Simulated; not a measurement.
Entries from a set of simulations; values are calculated unless marked as measured.

**The energy per atom of Nb3B2 (P4/mbm)**

The structure is tetragonal, space group P4/mbm (No. 127). The conventional cell has a = 6.207 Å, b = 6.207 Å, c = 3.295 Å, α = 90.00°, β = 90.00°, γ = 90.00°. Nearest to Nb lie 4 B at 2.54 Å and 8 Nb at 2.82 Å. Nb has 6 B at 2.45 to 2.51 Å and 4 Nb at 2.82 Å nearest. B has 1 B at 1.85 Å and 8 Nb at 2.45 to 2.54 Å nearest. Farther neighbours are not listed.

```xyz
10
Lattice="6.2074 0.0000 0.0000 0.0000 6.2074 0.0000 0.0000 0.0000 3.2953" Properties=species:S:1:pos:R:3 pbc="T T T"
Nb    0.0000    0.0000    0.0000
Nb    3.1037    3.1037    0.0000
Nb    5.0999    1.9962    1.6477
Nb    4.2113    5.0999    1.6477
Nb    1.9962    1.1075    1.6477
Nb    1.1075    4.2113    1.6477
B     3.7574    0.6537    0.0000
B     5.5537    3.7574    0.0000
B     0.6537    2.4500    0.0000
B     2.4500    5.5537    0.0000
```

| Quantity | Value |
| --- | --- |
| method | plane-wave PAW DFT, r2SCAN; relaxation of a reference phase for chemical potentials; PAW set soft_1 |
| program | unnamed code |
| settings | cutoff 500 eV, 6×6×12 k-mesh, smearing width 0.05 eV, PAW set soft 1 |
| cost | 1 run, 78 s in all on 4 threads of Intel Xeon Platinum 8488C (Sapphire Rapids), shared host (the runs of this entry) |
| formation energy from Nb (bcc) and B (alpha-rhombohedral (B12)) | -0.711 eV/atom |
| volume per atom, start and end | 12.86 and 12.70 Å³ |
| cell vectors at the end, lengths | 6.207, 6.207, 3.295 Å |

The cell shrank by 1.3 % in volume. The energy per atom is on the program's own zero and has a meaning only in differences between runs alike.

[Logs are printed without paths, hosts, clocks, repeated set-up lines and the standing remarks that a program may print on its own settings, such as how far it seeks lower states.]

[Hosts, paths, dates, database ids (printed as entryN), source tags and the programs' standing remarks are cut or masked in the printed files.]
